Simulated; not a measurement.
# V_Mg in MgF2 (P4_2/mnm), charge +1, part 2 of 2

Wanted: the geometry of V_Mg at charge +1 in MgF2 (P4_2/mnm), and the states that it brings. We take a cell of 72 host atoms with 1 Mg taken out.

Plane-wave PAW DFT, PBEsol; relaxation and single points of a defect supercell at fixed charge in a uniform background.

So far: Set-up; Relaxation, PBEsol.

## (3) Single point

Level of this step: plane-wave PAW DFT, PBEsol; single point of a charged defect supercell on the structure relaxed with PBEsol; PAW set soft_1.

The relaxed structure is kept and the sampling changed to a 2×2×2 shifted mesh. This run also reports how far each state near the gap is spread, and the spin density at the nuclei.

The sampling is now a 2×2×2 shifted mesh.

Contents of qp1_M3.point/input.yaml:

```yaml
crystal:
  checkpoint: "../qp1_M3.relax.run"
  host: checkpoint
total_charge: 1
basis:
  ecutwfc: 420
  xc_grid: 2
hamiltonian:
  xc: pbesol
  pseudopotentials: { kind: paw, paw: { folder: soft_1 }, xc_functional: pbe }
kpoints:
  mp_grid: { grid: [2, 2, 2], shift: [0.5, 0.5, 0.5] }
magnetization:
  spin_polarized: true
  initial_magnetization: 3
  spin_locking: { lock_magnetization: hard }
scf:
  occupations: { method: fermi_dirac, width: 0.01 }
  max_iter: 80
output:
  forces: true
  eigenvalues: true
  charged_corrections:
    epsilon: [2.03, 2.03, 2.06]
    static_epsilon: [5.73, 5.73, 4.84]
    defect_position: [0.5, 0.5, 0.666667]
  eigenstates: { localisation: true }
  populations: true
  efg: {}
  band_densities: [{ bands: [v1, v1] }, { bands: [c1, c1] }]
  write_density: true
  write_potential: true
  volumetric_format: npy
checkpoint:
  read: "../qp1_M3.relax.run"
  write: "../qp1_M3.point.run"
  compress: false
  write_wavefunctions: false
  write_every: 100000
```

The run is started by

```bash
dft run input.yaml --threads 4 --pin off --max-ram 15073MiB --backend cpu --events-out ev --progress --plain --runs-dir out
```

Numbers of over 12 decimals in the logs are rounded to 6 here.

The program printed:

```text
[...]
crystal.checkpoint: the structure is that of <dir>, a `relax` run, at its step 7: its result, under pbesol at a charge of 1 e; 71 atoms read, 0 with a starting moment; crystal.structure_sha256 for this input is
[...]
Crystal: 71 atoms, lattice volume = 791.292 Å³
Basis set: ecut = 420 eV, 15483 PW (Γ), exchange–correlation on 128×128×128 points (8 copies of the dense FFT grid, shifted against one another)
Bands: 355, of which v1, the nominal top of the filled ones, is band 283 counted from 1 (282 counted from 0)
Symmetry: 1 space group operations
[...]
k-points: 4 of 8 (time reversal used)
[...]
Stability of the state it starts from, as read at its close in the collinear treatment: not read negative (Ritz values of 1 − χ₀K, real part plus size of imaginary part, from 0.83 to 1.0, by its mixing steps under no symmetry); [...]
Starting moments: Σ|m| = 3 μB on 71 of 71 sites; this step starts from the density that it was given
[...]
iter 1 solved again at ethr=4.47e-6 eV; its pass at ethr=3.10e-3 eV (dr2=2.52e-2 eV) is discarded
SCF iter   1: F=—  HF=-82507.256887 eV  |F-HF|=—  |Δ(HF+E_count)|=         —  Δρ=2.63e-3 (↑1.02e-5 ↓2.63e-3)  dr2=2.51e-2  dr2_m=1.26e-2  M=3.000 μB ∫|m|=3.170 μB  β_m=0.30  ethr=4.47e-6  ⟨swp⟩=6.0  Hψ=18650  notcnv=0
[...]
spin=Collinear: Kerker preconditioning applied to the charge; magnetization (m = ρ↑ − ρ↓) channel mixes plain (no charge-response kernel on spin).
SCF iter   2: F=—  HF=-82507.257940 eV  |F-HF|=—  |Δ(HF+E_count)|=   1.05e-3  Δρ=3.22e-3 (↑2.11e-4 ↓3.22e-3)  dr2=7.64e-2  dr2_m=1.80e-2  M=3.000 μB ∫|m|=3.171 μB  β_m=0.21  ethr=4.45e-6  ⟨swp⟩=2.0  Hψ=3387  notcnv=0  recentre
[...]
SCF iter  27: F=-82507.257903 eV  HF=-82507.257903 eV  |F-HF|=1.02e-8  |Δ(HF+E_count)|=   3.03e-9  Δρ=1.25e-6 (↑7.27e-7 ↓1.25e-6)  dr2=2.92e-8  dr2_m=2.83e-9  M=3.000 μB ∫|m|=3.170 μB  ethr=1.20e-11  ⟨swp⟩=6.1  Hψ=12523  notcnv=0
SCF 1 converged in 27 iterations: F = -82507.257903 eV  dr2 = 2.92e-8
[...]
SCF converged after 27 iterations
[...]
Magnetization: 3.0000 μB (284.0000 up, 281.0000 down)
Absolute magnetization: 3.1704 μB (∫|ρ↑−ρ↓|, with the PAW one-centre terms)
[...]
Per-site moments (μB) at R_I (Å): [(-0.000191971, 0.821929), (-0.000123121, 0.820430), (0.038611, 0.822212), [... 68 left out ...]
Free energy (F): -82507.257903 eV
[...]
Internal energy: -82507.246268 eV  (E = F + TS)
E sigma→0 (E₀):  -82507.252085 eV
Entropy (-TS):   -0.011635 eV (-0.164 meV/atom)
Fermi energy:    1.700430 (↑ 5.578696, ↓ 1.699842) eV
[...]
--- Forces (eV/Å), atoms counted from 1 ---
  atom   1  Mg    -0.01747022    -0.00028888    -0.00107880
  atom   2  Mg    -0.00513318     0.00330015     0.01156331
  [... 12 atoms left out ...]
  atom  15  F     -0.00837270     0.00549312    -0.01619558
  [... 12 atoms left out ...]
  atom  28  F      0.00010517     0.01820412    -0.01858112
  [... 4 atoms left out ...]
  atom  33  F      0.00160651     0.00178024    -0.00432832
  atom  34  F     -0.01938221     0.00395614     0.02138416
  [... 13 atoms left out ...]
  atom  48  F     -0.01206832    -0.01720860     0.01414098
  [... 2 atoms left out ...]
  atom  51  F     -0.00756839    -0.00294715     0.00707132
  [... 2 atoms left out ...]
  atom  54  F      0.00343424     0.02393815    -0.02529369
  [... 1 atom left out ...]
  atom  56  Mg     0.00281354    -0.00067545    -0.00728955
  [... 5 atoms left out ...]
  atom  62  Mg     0.00305816    -0.00421346     0.01110229
  [... 7 atoms left out ...]
  atom  70  F     -0.00536151     0.00676034     0.01516873
  [... 1 atom left out ...]
  max |Σ_I F_I| component: 8.03e-5 eV/Å
--- PAW observables at the nuclei: V_zz in 10²¹ V/m², potentials from the cell's mean, atoms counted from 1 ---
  [... 28 lines on atoms farther from the defect left out ...]
  atom  15  F  V_zz =   +11.768022   η = 0.1773   by run symmetry: allowed
            electrostatic potential = -734.903802 V   contact ρ = 3118.051467 e/Å³   contact ρ_s (e/Å³): all electrons +0.058848, valence +0.609532
  [... 24 lines on atoms farther from the defect left out ...]
  atom  28  F  V_zz =    +5.457596   η = 0.3727   by run symmetry: allowed
[...]
atom  33  F  V_zz =    -3.972734   η = 0.5163   by run symmetry: allowed
[...]
atom  34  F  V_zz =    +5.437189   η = 0.3819   by run symmetry: allowed
[...]
atom  48  F  V_zz =    +7.156806   η = 0.4311   by run symmetry: allowed
[...]
atom  51  F  V_zz =    -4.163401   η = 0.4804   by run symmetry: allowed
[...]
atom  54  F  V_zz =    +7.068655   η = 0.4328   by run symmetry: allowed
[...]
atom  56  Mg V_zz =    -0.314337   η = 0.6414   by run symmetry: allowed
[...]
atom  62  Mg V_zz =    -0.319486   η = 0.6500   by run symmetry: allowed
[...]
atom  70  F  V_zz =   +11.847899   η = 0.1815   by run symmetry: allowed
[...]
F Makov-Payne    = n/a  (the rows are of the electrons' constant alone; dft place-levels tells what screens the charge)
[...]
--- Band table (eV; the first three rows and the last of 8) ---
[...]
[... further k-points left out ...]
--- Löwdin populations: 71 sites ---
  site symbol       q [e]    m [muB]
     0     Mg      8.3413    -0.0007
     1     Mg      8.3411    -0.0005
  [... 12 atoms left out ...]
    14      F      7.5285     0.3221
  [... 12 atoms left out ...]
    27      F      7.5586     0.2931
  [... 4 atoms left out ...]
    32      F      7.7565     0.0255
    33      F      7.5588     0.2927
  [... 13 atoms left out ...]
    47      F      7.5566     0.2965
  [... 2 atoms left out ...]
    50      F      7.7598     0.0213
  [... 2 atoms left out ...]
    53      F      7.5573     0.2958
  [... 1 atom left out ...]
    55     Mg      8.3355    -0.0027
  [... 5 atoms left out ...]
    61     Mg      8.3355    -0.0027
  [... 7 atoms left out ...]
    69      F      7.5282     0.3226
  [... 1 atom left out ...]
  spilling = 0.004012 (of n_electrons = 565.000000)
--- Band densities, each state counted as filled ---
  window                                       electrons  max residual (eV)  cut levels
  bands: [v1, v1]                    1.000000 + 1.000000             1.7e-6           0
  bands: [c1, c1]                    1.000000 + 1.000000             1.5e-5           0
```

The job ended after 6.2 min (4 threads of Arm Neoverse V1, shared host; peak memory 5.3 GiB; 24 min of CPU time).

Under PBEsol at a 2×2×2 shifted mesh the largest force component on this structure is 0.04 eV/Å.

From eigenstates.tsv, first k-point; energies on the run's zero. The participation number counts the atoms that a state is spread over, of 71; bands count from 0.

| spin | band | energy (eV) | occupation | participation | largest share on | share |
| --- | --- | --- | --- | --- | --- | --- |
| down | 275 | 1.553 | 1.00 | 15.1 | F28 | 0.14 |
| down | 276 | 1.583 | 1.00 | 15.7 | F28 | 0.15 |
| down | 277 | 1.605 | 1.00 | 24.1 | F54 | 0.10 |
| down | 278 | 1.637 | 1.00 | 12.9 | F70 | 0.14 |
| down | 279 | 1.662 | 0.98 | 13.2 | F54 | 0.14 |
| down | 280 | 1.675 | 0.92 | 17.5 | F48 | 0.11 |
| down | 281 | 1.718 | 0.14 | 11.7 | F28 | 0.15 |
| down | 282 | 1.755 | 0.00 | 9.4 | F70 | 0.20 |
| down | 283 | 1.838 | 0.00 | 28.5 | F34 | 0.07 |
| down | 284 | 9.515 | 0.00 | 68.6 | F24 | 0.02 |
| down | 285 | 10.682 | 0.00 | 54.7 | F23 | 0.03 |
| up | 278 | 1.391 | 1.00 | 27.2 | F35 | 0.07 |
| up | 279 | 1.418 | 1.00 | 29.6 | F68 | 0.07 |
| up | 280 | 1.454 | 1.00 | 28.0 | F40 | 0.08 |
| up | 281 | 1.461 | 1.00 | 29.1 | F11 | 0.06 |
| up | 282 | 1.485 | 1.00 | 27.7 | F22 | 0.06 |
| up | 283 | 1.662 | 1.00 | 43.4 | F36 | 0.03 |
| up | 284 | 9.496 | 0.00 | 68.8 | F24 | 0.02 |
| up | 285 | 10.655 | 0.00 | 54.8 | F23 | 0.03 |
| up | 286 | 10.743 | 0.00 | 53.6 | F65 | 0.03 |
| up | 287 | 10.844 | 0.00 | 54.3 | F57 | 0.04 |
| up | 288 | 11.716 | 0.00 | 54.1 | F22 | 0.04 |

Valence electrons by atom (Löwdin), nearest atoms first, with the excess over far atoms of the same element, which can also hold differences between inequivalent host sites (the log counts sites from 0):

| atom | distance from the centre (Å) | electrons | excess |
| --- | --- | --- | --- |
| F70 | 2.00 | 7.528 | -0.225 |
| F15 | 2.01 | 7.529 | -0.225 |
| F34 | 2.15 | 7.559 | -0.195 |
| F28 | 2.16 | 7.559 | -0.195 |
| F48 | 2.21 | 7.557 | -0.197 |
| F54 | 2.22 | 7.557 | -0.196 |
| Mg56 | 3.05 | 8.335 | -0.006 |
| Mg62 | 3.06 | 8.336 | -0.006 |

The largest moments in the atoms' spheres: F70 0.30, F15 0.30, F48 0.27, F54 0.27, F28 0.27, F34 0.27 μB.

Contact couplings A = (2/3) μ0 ge μB gN μN ρs / (2S h), for each element's most abundant magnetic isotope:

| atom | isotope | distance from the centre (Å) | contact spin density (e/Å³) | A (MHz) |
| --- | --- | --- | --- | --- |
| F34 | 19F | 2.15 | 0.0757 | 15.7 |
| F28 | 19F | 2.16 | 0.0753 | 15.7 |
| F48 | 19F | 2.21 | 0.0653 | 13.6 |
| F54 | 19F | 2.22 | 0.0644 | 13.4 |
| F15 | 19F | 2.01 | 0.0588 | 12.2 |
| F70 | 19F | 2.00 | 0.0583 | 12.1 |
| F45 | 19F | 4.69 | 0.0208 | 4.3 |
| F41 | 19F | 4.69 | 0.0208 | 4.3 |
| F29 | 19F | 4.68 | 0.0155 | 3.2 |
| F21 | 19F | 4.67 | 0.0153 | 3.2 |

Spin density in the ab plane at fractional z = 0.667, through the centre, with atoms of Mg and F within 0.45 Å of it.

Ten even steps from '_' (-0.01 × 1e-1 e/Å³) to '@' (6.85 × 1e-1 e/Å³), each cell a mean:
```
____________________________________________________
____________________________________________________
____________________________________________________
____________________________________________________
____________________________________________________
____________________________________________________
________________________________::..________________
______________________________::@@++..______________
______________________________..==@@**______________
__________________________________--::______________
____________________________________________________
____________________________________________________
____________________________________________________
________________..__________________________________
______________..**++________________________________
______________..**@@==______________________________
________________..**--______________________________
____________________________________________________
____________________________________________________
____________________________________________________
____________________________________________________
____________________________________________________
____________________________________________________
____________________________________________________
```
Columns run along a (9.3 Å), rows up along b (9.3 Å). Atoms in or near the plane, at fractional coordinates: Mg at (0.00, 0.00), F at (0.35, 0.35), F at (0.15, 0.15), Mg at (0.00, 0.50), F at (0.35, 0.85), F at (0.15, 0.65), Mg at (0.50, 0.00), F at (0.85, 0.35), F at (0.65, 0.15), F at (0.85, 0.85), F at (0.65, 0.65).

Electrostatic potential energy in the ab plane at fractional z = 0.667, through the centre, with atoms of Mg and F within 0.45 Å of it. With pseudopotentials it is smooth inside the atoms' cores, unlike the true potential.

Values in eV, 13 rows by 16 columns, each cell a mean:
```
-34  -5   7  10  10   4   0 -26 -32  -5   7  10  10   5   1 -26
  4   7   9   9  -3 -34 -19   4   4   7   9   9  -1 -33 -20   5
 10  10   9   7   1 -19  -5  10  10  10   9   8   2 -20  -8  10
 10   4 -12   0   7   8  10  11  11   5 -11  -1   7   8  10  10
  7 -12 -38 -14   9  10  11  12  12  -7 -38 -19   9   9   8   7
-23  -2  -1   8  11  11  12  12  12  10   1   7  10   9   3 -18
-45 -11   7  10  11  11  12  12  12  12  12  11  11   8  -1 -40
-11   3   8  10   6 -10   0  12  12  12  11  11   8 -10  -6  -7
  8   9   9   8  -4 -38 -22  10  12  11  10   9  -2 -37 -25   8
 10  10   7   7   6  -1   5  11  11  10   8   7   6  -1   5  10
  9  -5 -33 -12   8   9   9   9   9  -3 -31 -13   7   8   9   9
 -2  -4 -24  -5  10   9   6   0  -2  -4 -26  -8   9   9   6   0
-42  -9   7  10  10   8  -1 -36 -42 -10   7  10  10   9   0 -35
```
Columns run along a (9.3 Å; values clipped at the 3rd and 97th percentile), rows up along b (9.3 Å). Atoms in or near the plane, at fractional coordinates: Mg at (0.00, 0.00), F at (0.35, 0.35), F at (0.15, 0.15), Mg at (0.00, 0.50), F at (0.35, 0.85), F at (0.15, 0.65), Mg at (0.50, 0.00), F at (0.85, 0.35), F at (0.65, 0.15), F at (0.85, 0.85), F at (0.65, 0.65).

Valence density in the ab plane at fractional z = 0.667, through the centre, with atoms of Mg and F within 0.45 Å of it. It is the smooth field of the valence electrons, not physical close to the nuclei.

Values in e/Å³, 13 rows by 16 columns, each cell a mean:
```
 7  0  0  0  0  1  0  4  6  0  0  0  0  0  0  4
 0  0  0  0  1  8  4  0  0  0  0  0  1  7  4  0
 0  0  0  0  1  4  2  0  0  0  0  0  1  4  2  0
 0  1  3  1  0  0  0  0  0  1  2  1  0  0  0  0
 0  2  9  3  0  0  0  0  0  2  9  3  0  0  0  0
 3  0  1  0  0  0  0  0  0  0  1  0  0  0  0  2
14  1  0  0  0  0  0  0  0  0  0  0  0  0  0  8
 1  0  0  0  0  2  1  0  0  0  0  0  0  2  1  1
 0  0  0  0  1  8  4  0  0  0  0  0  1  8  5  0
 0  0  0  0  0  1  1  0  0  0  0  0  0  1  1  0
 0  2  7  2  0  0  0  0  0  1  7  3  0  0  0  0
 0  1  5  2  0  0  0  0  0  1  5  2  0  0  0  0
12  1  0  0  0  0  0  7 11  1  0  0  0  0  0  6
```
Columns run along a (9.3 Å), rows up along b (9.3 Å). Atoms in or near the plane, at fractional coordinates: Mg at (0.00, 0.00), F at (0.35, 0.35), F at (0.15, 0.15), Mg at (0.00, 0.50), F at (0.35, 0.85), F at (0.15, 0.65), Mg at (0.50, 0.00), F at (0.85, 0.35), F at (0.65, 0.15), F at (0.85, 0.85), F at (0.65, 0.65).

From the caveats of place-levels on the PBEsol run of this state at a 2×2×2 shifted mesh, each cut to its opening words:

- charge +1 (3 μB): it parts from the run at its places by a charge that spreads by about 2.9 Å along one vector (1.6 Å or more is wide), by its potential at epsilon [2.03, 2.03, [...]
- charge +1 (3 μB): a band-filling correction moves a carrier to the host's band edge, which changes its energy by -0.315 eV

## (4) Outcome

| Property | Result |
| --- | --- |
| charge | +1 |
| total moment | 3.00 μB, locked in the input |
| energy gained in the first finished relaxation of this state as set up | 0.92 eV, from the randomly displaced start |
| largest displacement from the ideal sites | 0.24 Å |
| atoms nearest to the centre | F 2.00, F 2.01, F 2.15, F 2.16, F 2.21, F 2.22 Å |
| states at the filling edge | filled in part |
| largest moment in an atom's sphere | 0.30 μB on F70; 5 others come within a tenth of that |

What this shows: At charge +1 the cell relaxes by 0.92 eV from its start (a figure that depends in part on that start) in its first finished relaxation; after the last one (PBEsol) atoms stand up to 0.24 Å from the ideal sites. place-levels (PBEsol) holds charge +1 at 3 μB (lowest) and 1 μB (0.02 eV over the lowest), and puts (+1/0) at 0.00 eV (with band filling) above the valence top, with a gap of 6.89 eV. The energy fell by 0.916 eV from the randomly displaced start; against the sites as typed, F54 ends farthest off, by 0.24 Å, once the mean shift is taken out. Against a neutral run at the same places, place-levels reads the difference in charge as wide (2.86 Å where it is widest against the cell, wide from 1.59 Å); the carrier so read can be that of either run. Under PBEsol at a 2×2×2 shifted mesh, some levels at the filling edge are filled in part, under a smearing of 0.01 eV. Under PBEsol at a 2×2×2 shifted mesh, the place-levels run that reads this state adds a band-filling term of -0.31 eV, which it does where it finds carriers beyond a band edge of the host. Under PBEsol the spin or a carrier reads as spread out; as far as it is, those hyperfine couplings shrink as the cell grows and aren't those of a centre alone. What this leaves open: PBEsol makes the gap too small and tends to spread out bound carriers.

[Logs are printed without paths, hosts, clocks, repeated set-up lines and the standing remarks that a program may print on its own settings, such as how far it seeks lower states.]

[Hosts, paths, dates, database ids (printed as entryN), source tags and the programs' standing remarks are cut or masked in the printed files.]

[A defect's name tells the site on which it was built; relaxed atoms can leave that site.]

[For some hosts the program warned that the k-mesh of the response run may be too coarse for force constants and the static dielectric constant; such warnings are not shown here.]
